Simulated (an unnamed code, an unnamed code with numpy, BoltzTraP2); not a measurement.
# BaGaSnH: electron mobility, acoustic against temperature, fitted and tested on a withheld row

System: BaGaSnH, 1 Ba, 1 Ga, 1 Sn and 1 H in the cell, space group P3m1. Cell as run: a = 4.530, b = 4.530, c = 5.215 Å, angles 90.0, 90.0, 120.0°, 4 atoms. From the study “BaGaSnH: polar coupling, polarons and model mobilities”.

Method: DFT PBEsol, scalar-relativistic, plane waves, PAW (unnamed code). Settings shared by all rows: cutoff 420 eV. The relaxation-time mobilities include in-scattering, computed again from the inputs after a first pass without it. The continuum model cannot tell whether a carrier traps itself on a few atoms, as holes do in many halides and oxides. Two models stand side by side: the polaron model dresses the carrier and counts polar modes alone, while the relaxation-time model keeps the bare mass and adds acoustic and impurity scattering, so their mobilities need not agree. Hellwarth's formula also reads low where kT is well under the phonon energy, by about 3kT/2ħω. These are closed-form models on parabolic, isotropic bands, good for trends.

Models at n = N_ionised = 1e16 cm^-3; no intervalley or optical deformation scattering.

Computed values, one withheld:

| temperature (K) | electron mobility, acoustic (cm²/Vs) |
| --- | --- |
| 100 | 5640000 |
| 150 | 3130000 |
| 200 | 2050000 |
| 300 | 1120000 |
| 400 | 731000 |
| 500 | 524000 |
| 700 | ? |

Q: Fit the rows given and predict the electron mobility, acoustic at temperature = 700 K.

**Law.** Phonon-limited mobilities often follow a power of the temperature over a limited range, a straight line of ln μ against ln T. Only rows from 200 K up are used. In symbols, ln μ = c0 + c1 ln T, with electron mobility, acoustic in cm²/Vs.

**Fit.** Least squares on 4 rows: the means are 5.80205 for ln T and 13.7834 for ln μ; the sums about the means are Sxx = 0.469506 and Sxy = -0.69876. So c1 = Sxy/Sxx = -1.4883 and c0 = 13.7834 − c1 × 5.80205 = 22.419.

| temperature (K) | ln T | ln μ | computed | fit | computed − fit |
| --- | --- | --- | --- | --- | --- |
| 200 | 5.2983 | 14.5334 | 2050000 | 2050389.0 | -389.0 |
| 300 | 5.7038 | 13.9288 | 1120000 | 1121339.4 | -1339.4 |
| 400 | 5.9915 | 13.5022 | 731000 | 730767.4 | 232.6 |
| 500 | 6.2146 | 13.1692 | 524000 | 524295.5 | -295.5 |

The exponent is c1 = -1.49, so μ goes as T^-1.5 over this range. This recovers the T^(−3/2) law that the deformation-potential formula has built in.

**Prediction.** At temperature = 700 K, ln T = 6.5511, the fit gives ln μ = 12.6690, so the law predicts 317742.9 cm²/Vs. The computed value is 317000 cm²/Vs, 742.9 below the prediction. The row lies beyond the fitted rows, so this is an extrapolation.

Measured cost of this study's runs, whether or not they are used above (PBEsol, BaGaSnH, 4 atoms), all on 2 threads of AMD EPYC 9R45 (Zen 5), shared host:

| program | run | k-mesh | cutoff | dense mesh | runs | wall time |
| --- | --- | --- | --- | --- | --- | --- |
| unnamed code | SCF | 6×6×4 | 420 eV | – | 1 | 1.2 s |
| unnamed code | cell relaxation | 9×9×8 | 420 eV | – | 2 | 16 to 30 s each |
| unnamed code | SCF, dense-mesh levels and bands, from a saved state | 9×9×8 | 420 eV | 18×18×12 | 1 | 16 s |
| unnamed code | SCF and states at listed k-points, from a saved state | 9×9×8 | 420 eV | – | 1 | 10 s |
| BoltzTraP2 | BoltzTraP2 interpolation and integration | – | – | 18×18×12 | 1 | 4.2 s |
| unnamed code | relaxation of atoms and states at listed k-points | 9×9×6 | 420 eV | – | 6 | 13 to 29 s each |
| unnamed code | SCF | 9×9×6 | 420 eV | – | 1 | 2.6 s |
| unnamed code | DFPT phonons | 9×9×8 | 420 eV | – | 1 | 2.9 min |

[Hosts, paths, dates, database ids (printed as entryN), source tags and the programs' standing remarks are cut or masked in the printed files.]
